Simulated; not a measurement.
## Cost against accuracy in the optics of Al2Se3 (model structure)

Aim: to see which settings the spectrum of Al2Se3 (model structure) depends on, and what each costs. The structure is a model built here, which may or may not match a known phase.

Calculated with an electronic-structure code; DFT, PBE, plane-wave PAW, default files, scalar-relativistic, independent-particle optical response without local fields.

**1. Starting point**

The cell holds 5 atoms: 3 Se and 2 Al. Cell: a = 3.742 Å, b = 3.742 Å, c = 35.821 Å, α = 90.0°, β = 90.0°, γ = 60.0°. All In replaced by Al in a single layer of In2Se3. Vacuum lies along c. The height across the vacuum is the one that the program set for its solve, not the one typed.

**2. Relaxation**

The structure was built or cut out here, so it is relaxed before any spectrum is computed.

This step: DFT, PBE, plane-wave PAW, default files, scalar-relativistic, relaxation.

input.yaml

```yaml
crystal:
  lattice:
    - [3.74231399, 0.0, 0.0]
    - [1.86940126, 3.24166985, 0.0]
    - [0.0, 0.0, 22.38511104]
  atoms:
    - { symbol: Se, position: [0.6664557, 0.66659413, 0.63424845] }
    - { symbol: Se, position: [0.99876171, 0.99970016, 0.36575155] }
    - { symbol: Se, position: [0.33260871, 0.33314714, 0.5] }
    - { symbol: Al, position: [0.0, 0.0, 0.57865616] }
    - { symbol: Al, position: [0.66521741, 0.66629429, 0.42134384] }
  periodic: [true, true, false]
kpoints:
  mp_grid: { grid: [8, 8, 1] }
scf:
  occupations: { method: fermi_dirac, width: 0.05 }
hamiltonian:
  xc: pbe
  pseudopotentials: { kind: paw }
output:
  forces: true
  stress: true
relax:
  f_tol: 0.02
  max_steps: 50
  cell: {}
```

Launch:

```bash
$ dft run input.yaml --threads 4 --pin off --max-ram 8192MiB --backend cpu --events-out ev --progress --plain --runs-dir out
```

Numbers of over 12 decimals in the logs are rounded to 6 here.

Log:

```text
[...]
cell:  # Å, volume = 423.5991 Å³
    - [3.695230, 0.00100028, 0]
    - [1.846748, 3.200721, 0]
    - [0, 0, 35.820666]
  atoms:
    - { symbol: Se, position: [0.666027, 0.666496, 0.396494] }
    - { symbol: Se, position: [0.999191, 0.999798, 0.228428] }
    - { symbol: Se, position: [0.332608706, 0.333147, 0.312461] }
    - { symbol: Al, position: [-0.000635817, -0.000161287, 0.362143] }
    - { symbol: Al, position: [0.665853, 0.666456, 0.262778] }
[key lines of the parts left out:]
SCF converged after 6 iterations
Free energy (F): -17486.163173 eV
Fermi energy:    -5.763624 eV
P = ½ c Tr σ = 0.0143 N/m
```

Run time: 18 s. Hardware: 4 threads of AMD EPYC 9R14 (Zen 4), shared host; peak memory 1 GiB; 70 s of CPU time.

With the open boundary the program solves in a cell lengthened to 35.8 Å along the normal; volumes below are of that cell.

Step by step:

```
step  energy less that of the first step (eV)  largest force component (eV/Å)  volume (Å³)
   1                                   0.0000                          0.3137       434.55
   2                                  -0.0184                          0.1524       423.24
   3                                  -0.0269                          0.0279       423.19
   4                                  -0.0271                          0.0017       423.60
  5*                                  -0.0268                          0.0018       423.60
```

Relaxation steps marked * repeat the geometry before them on a plane-wave basis chosen anew for their cell, so energy and pressure can jump there.

The run keeps the 2 symmetry operations that it works with, so distortions that break them were not tested.

```
cell as run  before  after  change
      a (Å)   3.742  3.695  -1.3 %
      b (Å)   3.742  3.695  -1.3 %
      γ (°)   60.03  60.00  -0.0 %
```

The atoms that moved most (Å, along periodic axes as changes of fractional coordinates times the final cell, across vacuum about the mean position):

```csv
atom,dx,dy,dz,length
Al4,-0.003,-0.001,0.019,0.019
Al5,0.003,0.001,-0.019,0.019
Se1,-0.002,0.000,0.005,0.005
Se2,0.002,0.000,-0.005,0.005
```

The relaxed structure:

```xyz
5
Lattice="3.6952 0.0010 0.0000 1.8467 3.2007 0.0000 0.0000 0.0000 35.8207" Properties=species:S:1:pos:R:3
Se    3.6920    2.1339   14.2027
Se    5.5386    3.2011    8.1824
Se    1.8443    1.0666   11.1926
Al   -0.0026   -0.0005   12.9722
Al    3.6913    2.1338    9.4129
```

The relaxation ends with a largest force component of 0.0018 eV/Å.

**3. Spectrum**

With the density converged, the vertical transitions are summed over the zone.

This step: DFT, PBE, plane-wave PAW, default files, scalar-relativistic, independent-particle optical response without local fields.

input.yaml

```yaml
crystal:
  lattice:
    - [3.6952298254, 0.0010002795, 0.0]
    - [1.8467477304, 3.2007207278, 0.0]
    - [0.0, 0.0, 21.02]
  atoms:
    - { symbol: Se, position: [0.6660268727, 0.6664961339, 0.6432021758] }
    - { symbol: Se, position: [0.9991905393, 0.9997981541, 0.3567978242] }
    - { symbol: Se, position: [0.332608706, 0.333147144, 0.5] }
    - { symbol: Al, position: [-0.0006358168, -0.0001612873, 0.5846648718] }
    - { symbol: Al, position: [0.6658532288, 0.6664555753, 0.4153351282] }
kpoints:
  mp_grid: { grid: [8, 8, 1] }
scf:
  occupations: { method: fixed }
hamiltonian:
  xc: pbe
  pseudopotentials: { kind: paw }
output:
  optics:
    e_range: [0, 15]
    de: 0.05
    sigma: 0.05
    nscf_kmesh: { grid: [12, 12, 1] }
    bands: { spectra_wanted_up_to: 15 }
```

Log:

```text
[...]
Crystal: 5 atoms, lattice volume = 248.573 Å³
Basis set: ecut = 420 eV, 4895 PW (Γ)
Bands: 33, of which v1, the nominal top of the filled ones, is band 27 counted from 1 (26 counted from 0)
[...]
k-points: 34 of 64
[...]
SCF 1 converged in 10 iterations: F = -17486.163213 eV  dr2 = 1.88e-12
[...]
SCF converged after 10 iterations
Free energy (F): -17486.163213 eV
[...]
Fermi energy:    -0.435878 eV
[...]
(head of the table of spectra)
# eps_inf(xx yy zz) = 4.903956 4.903986 4.316452
# eps_inf_bands = all
# eps_inf_summed_bands(xx yy zz) = 4.888164 4.888194 4.300219
# eps_inf_completed(xx yy zz) = 4.903956 4.903986 4.316452
# k_sum = mesh_cells
# eps2_relative_error = 0.0009
# eps_inf_relative_error = 0.0037
# f_sum_n_eff(xx yy zz) = 23.545330 23.548283 23.448141 of n_electrons = 54.000000
# f_sum_n_eff_momentum_only(xx yy zz) = 23.792239 23.791601 23.696094
# n_bands = 81
# n_bands_set_by = photon_energy
# valid_up_to_ev = 20.992209
# evaluated_top_ev = 69.400000
# all_electron_strengths = true
# band_completion = completed
# lanczos_steps = 8
# wanted_up_to_ev = 15.000000
# change_inside_cells = 0.0004 (estimated)
```

The job ended after 62 s (4 threads; peak memory 2.1 GiB).

Numbers from this step:

```
static polarisability along x                         : 6.530 Å
onset (0.5 % absorbance, or the direct gap if higher) : 1.299 eV
strongest absorbance peak                             : 5.799 eV
peak absorbance                                       : 30.63 %
least direct gap on the mesh                          : 1.299 eV
bands summed                                          : 81
spectra valid up to                                   : 20.99 eV
program's estimate of the k-sum error in Im epsilon   : 0.09 %
electrons in the f-sum                                : 23.55
```

The absorbance of the free sheet, E ∥ x or y has structure finer than the step of the table below, so its rows give means over 0.5 eV, whole bins alone (the curve runs from 0 to 15 eV). Peaks (eV: height): 5.05: 27.7, 5.80: 30.6, 6.95: 26.5.

Absorbance of the free sheet, E ∥ x or y against photon energy; means over each step:

```
photon energy (eV)  absorbance of the free sheet, E ∥ x or y (%)
               0.5                                             0
               1.0                                       0.00976
               1.5                                          1.39
               2.0                                          1.03
               2.5                                          2.14
               3.0                                          11.1
               3.5                                          13.3
               4.0                                          17.5
               4.5                                          18.2
               5.0                                          25.9
               5.5                                          24.6
               6.0                                          24.1
               6.5                                          21.9
               7.0                                          23.9
               7.5                                          18.8
               8.0                                          16.5
               8.5                                          12.9
               9.0                                          11.1
               9.5                                          9.09
              10.0                                          9.36
              10.5                                          7.92
              11.0                                          6.29
              11.5                                          5.29
              12.0                                          4.70
              12.5                                          4.56
              13.0                                          4.57
              13.5                                          4.00
              14.0                                          3.86
              14.5                                          3.61
```

**4. Sum at the mesh points, 11×11×1**

How good is the plain sum over mesh points?

input.yaml, as its differences from that of step 3:

```diff
@@ -23,3 +23,4 @@
     sigma: 0.05
-    nscf_kmesh: { grid: [12, 12, 1] }
+    nscf_kmesh: { grid: [11, 11, 1] }
+    kdotp_interpolation: "off"
     bands: { spectra_wanted_up_to: 15 }
```

Log:

```text
[...]
Crystal: 5 atoms, lattice volume = 248.573 Å³
Basis set: ecut = 420 eV, 4895 PW (Γ)
Bands: 33, of which v1, the nominal top of the filled ones, is band 27 counted from 1 (26 counted from 0)
[...]
k-points: 34 of 64
[...]
SCF 1 converged in 10 iterations: F = -17486.163213 eV  dr2 = 1.88e-12
[...]
SCF converged after 10 iterations
Free energy (F): -17486.163213 eV
[...]
Fermi energy:    -0.435878 eV
[...]
(head of the table of spectra)
# eps_inf(xx yy zz) = 4.986615 4.986616 4.315972
# eps_inf_bands = all
# eps_inf_summed_bands(xx yy zz) = 4.970793 4.970794 4.299731
# eps_inf_completed(xx yy zz) = 4.986615 4.986616 4.315972
# k_sum = mesh_points (output.optics.kdotp_interpolation: off)
# eps_inf_relative_error = 0.0214
# f_sum_n_eff(xx yy zz) = 23.547374 23.547418 23.426103 of n_electrons = 54.000000
# f_sum_n_eff_momentum_only(xx yy zz) = 23.825959 23.825999 23.693213
# n_bands = 81
# n_bands_set_by = photon_energy
# valid_up_to_ev = 21.034983
# evaluated_top_ev = 68.950000
# all_electron_strengths = true
# band_completion = completed
# lanczos_steps = 9
# wanted_up_to_ev = 15.000000
```

It took 25 s on 4 threads; peak memory 1.6 GiB.

This step gave:

- static polarisability along x: 6.668 Å
- least direct gap on the mesh: 1.335 eV
- spectra valid up to: 21.03 eV

The sum runs over mesh points 0.18 Å⁻¹ apart with no interpolation, so peaks are partly noise of the mesh and static values carry its error.

The absorbance of the free sheet has structure finer than the step of the table below, so its rows give means over 0.5 eV, whole bins alone (the curve runs from 0 to 15 eV). Peaks (eV: height): base run 5.05: 27.7, 5.80: 30.6, 6.95: 26.5; sum at the mesh points, 11×11×1 4.05: 28.6, 4.80: 33.6, 5.25: 29.0, 5.65: 38.9, 5.85: 34.3, 6.55: 28.3, 6.95: 29.8.

The runs together. The absorbance of the free sheet by photon energy; means over each step:

| photon energy (eV) | base run (%) | sum at the mesh points, 11×11×1 (%) |
| --- | --- | --- |
| 0.5 | 0 | 0 |
| 1.0 | 0.00976 | 0.0169 |
| 1.5 | 1.39 | 1.79 |
| 2.0 | 1.03 | 0.646 |
| 2.5 | 2.14 | 2.95 |
| 3.0 | 11.1 | 11.9 |
| 3.5 | 13.3 | 8.40 |
| 4.0 | 17.5 | 20.7 |
| 4.5 | 18.2 | 17.2 |
| 5.0 | 25.9 | 21.0 |
| 5.5 | 24.6 | 27.1 |
| 6.0 | 24.1 | 22.8 |
| 6.5 | 21.9 | 21.1 |
| 7.0 | 23.9 | 22.8 |
| 7.5 | 18.8 | 19.2 |
| 8.0 | 16.5 | 16.0 |
| 8.5 | 12.9 | 13.9 |
| 9.0 | 11.1 | 11.3 |
| 9.5 | 9.09 | 8.73 |
| 10.0 | 9.36 | 9.21 |
| 10.5 | 7.92 | 7.54 |
| 11.0 | 6.29 | 6.32 |
| 11.5 | 5.29 | 5.44 |
| 12.0 | 4.70 | 4.60 |
| 12.5 | 4.56 | 4.49 |
| 13.0 | 4.57 | 4.50 |
| 13.5 | 4.00 | 4.48 |
| 14.0 | 3.86 | 3.39 |
| 14.5 | 3.61 | 3.83 |

The static polarisability goes from 6.53 to 6.67 Å and the least direct gap goes from 1.30 to 1.33 eV, in 41 % of the base run's time.

**5. Biaxial strain, x -2.0 %, y -2.0 %**

Deforming the cell changes overlaps and with them gaps and oscillator strengths.

input.yaml, as its differences from that of step 4:

```diff
@@ -2,4 +2,4 @@
   lattice:
-    - [3.6952298254, 0.0010002795, 0.0]
-    - [1.8467477304, 3.2007207278, 0.0]
+    - [3.6213252289, 0.0009802739, 0.0]
+    - [1.8098127758, 3.1367063132, 0.0]
     - [0.0, 0.0, 21.02]
@@ -12,3 +12,3 @@
 kpoints:
-  mp_grid: { grid: [8, 8, 1] }
+  mp_grid: { grid: [9, 9, 1] }
 scf:
@@ -23,4 +23,3 @@
     sigma: 0.05
-    nscf_kmesh: { grid: [11, 11, 1] }
-    kdotp_interpolation: "off"
+    nscf_kmesh: { grid: [12, 12, 1] }
     bands: { spectra_wanted_up_to: 15 }
```

Log:

```text
[...]
Crystal: 5 atoms, lattice volume = 238.730 Å³
Basis set: ecut = 420 eV, 4619 PW (Γ)
Bands: 33, of which v1, the nominal top of the filled ones, is band 27 counted from 1 (26 counted from 0)
[...]
k-points: 41 of 81
[...]
SCF 1 converged in 10 iterations: F = -17486.109765 eV  dr2 = 9.80e-13
[...]
SCF converged after 10 iterations
Free energy (F): -17486.109765 eV
[...]
Fermi energy:    -0.083638 eV
[...]
(head of the table of spectra)
# eps_inf(xx yy zz) = 4.861601 4.861624 4.307854
# eps_inf_bands = all
# eps_inf_summed_bands(xx yy zz) = 4.845447 4.845478 4.291309
# eps_inf_completed(xx yy zz) = 4.861601 4.861624 4.307854
# k_sum = mesh_cells
# eps2_relative_error = 0.0009
# eps_inf_relative_error = 0.0038
# f_sum_n_eff(xx yy zz) = 23.586060 23.588917 23.508946 of n_electrons = 54.000000
# f_sum_n_eff_momentum_only(xx yy zz) = 23.790629 23.789488 23.735667
# n_bands = 80
# n_bands_set_by = photon_energy
# valid_up_to_ev = 21.171495
# evaluated_top_ev = 69.750000
# all_electron_strengths = true
# band_completion = completed
# lanczos_steps = 8
# wanted_up_to_ev = 15.000000
# change_inside_cells = 0.0005 (estimated)
```

Elapsed: 56 s, on 4 threads; peak memory 2 GiB; 3.6 min of CPU time.

Read-outs, printed or worked out from the files:

* static polarisability along x: 6.459 Å
* onset (0.5 % absorbance, or the direct gap if higher): 1.345 eV
* strongest absorbance peak: 6.002 eV
* peak absorbance: 31.73 %
* least direct gap on the mesh: 1.345 eV
* bands summed: 80
* spectra valid up to: 21.17 eV
* electrons in the f-sum: 23.59

The atoms keep their fractional positions in the strained cell; they aren't relaxed.

The absorbance of the free sheet has structure finer than the step of the table below, so its rows give means over 0.5 eV, whole bins alone (the curve runs from 0 to 15 eV). Peaks (eV: height): base run 5.05: 27.7, 5.80: 30.6, 6.95: 26.5; biaxial strain, x -2.0 %, y -2.0 % 6.00: 31.7, 6.90: 28.8.

The runs together. Absorbance of the free sheet against photon energy; means over each step:

```
photon energy (eV)  base run (%)  biaxial strain, x -2.0 %, y -2.0 % (%)
               0.5             0                                       0
               1.0       0.00976                                  4.1e-4
               1.5          1.39                                    1.36
               2.0          1.03                                    1.02
               2.5          2.14                                    1.49
               3.0          11.1                                    9.56
               3.5          13.3                                    13.1
               4.0          17.5                                    16.4
               4.5          18.2                                    19.1
               5.0          25.9                                    23.3
               5.5          24.6                                    25.3
               6.0          24.1                                    27.3
               6.5          21.9                                    23.0
               7.0          23.9                                    25.8
               7.5          18.8                                    20.3
               8.0          16.5                                    17.1
               8.5          12.9                                    14.0
               9.0          11.1                                    11.9
               9.5          9.09                                    10.4
              10.0          9.36                                    9.37
              10.5          7.92                                    8.54
              11.0          6.29                                    6.93
              11.5          5.29                                    5.74
              12.0          4.70                                    4.96
              12.5          4.56                                    4.58
              13.0          4.57                                    4.82
              13.5          4.00                                    4.38
              14.0          3.86                                    3.97
              14.5          3.61                                    3.86
```

The static polarisability goes from 6.53 to 6.46 Å, the least direct gap goes from 1.30 to 1.34 eV, the onset goes from 1.30 to 1.34 eV and the strongest peak goes from 5.80 to 6.00 eV, at about the same cost.

**6. Runs side by side**

Times are for 4 threads of AMD EPYC 9R14 (Zen 4), shared host. Results by setting:

```csv
no.,run,static polarisability along x (Å),least direct gap on the mesh (eV),time,memory (GiB)
1,spectrum,6.530,1.299,62 s,2.1
2,"sum at the mesh points, 11×11×1 (k not converged)",6.668,1.335,25 s,1.6
3,"biaxial strain, x -2.0 %, y -2.0 %",6.459,1.345,56 s,2.0
```

**7. Outcome**

```yaml
static_polarisability_along_x: 6.53 Å
onset_0p5_absorbance_or_the_direct_gap_if_higher: 1.30 eV
strongest_absorbance_peak: 5.80 eV
peak_absorbance: 30.6 %
```

**Reading.** The static polarisability moves most in “sum at the mesh points, 11×11×1” (+2 %) and “biaxial strain, x -2.0 %, y -2.0 %” (-1 %). In the base run the highest peak of the absorbance is 30.6 % of normally incident light, at 5.80 eV (E ∥ x, up to 15 eV). Across the runs of step 6 the static polarisability along x runs from 6.46 Å (biaxial strain, x -2.0 %, y -2.0 %) to 6.67 Å (sum at the mesh points, 11×11×1 (k not converged)), while the wall time spans a factor of 2.4. Excitons and phonon-assisted transitions are missing, and so are local fields; PBE gaps are as a rule too small, which pulls the onset down and the polarisability up. In the base run ε includes the program's bounded estimate of what the bands above those summed add. In the base run the cell is 21.0 Å high, and the in-plane polarisability is (ε − 1) times that height over 4π; a run in another cell uses its own height.

[Logs are printed without paths, hosts, clocks, repeated set-up lines and the standing remarks that a program may print on its own settings, such as how far it seeks lower states.]

[Hosts, paths, dates, database ids (printed as entryN), source tags and the programs' standing remarks are cut or masked in the printed files.]
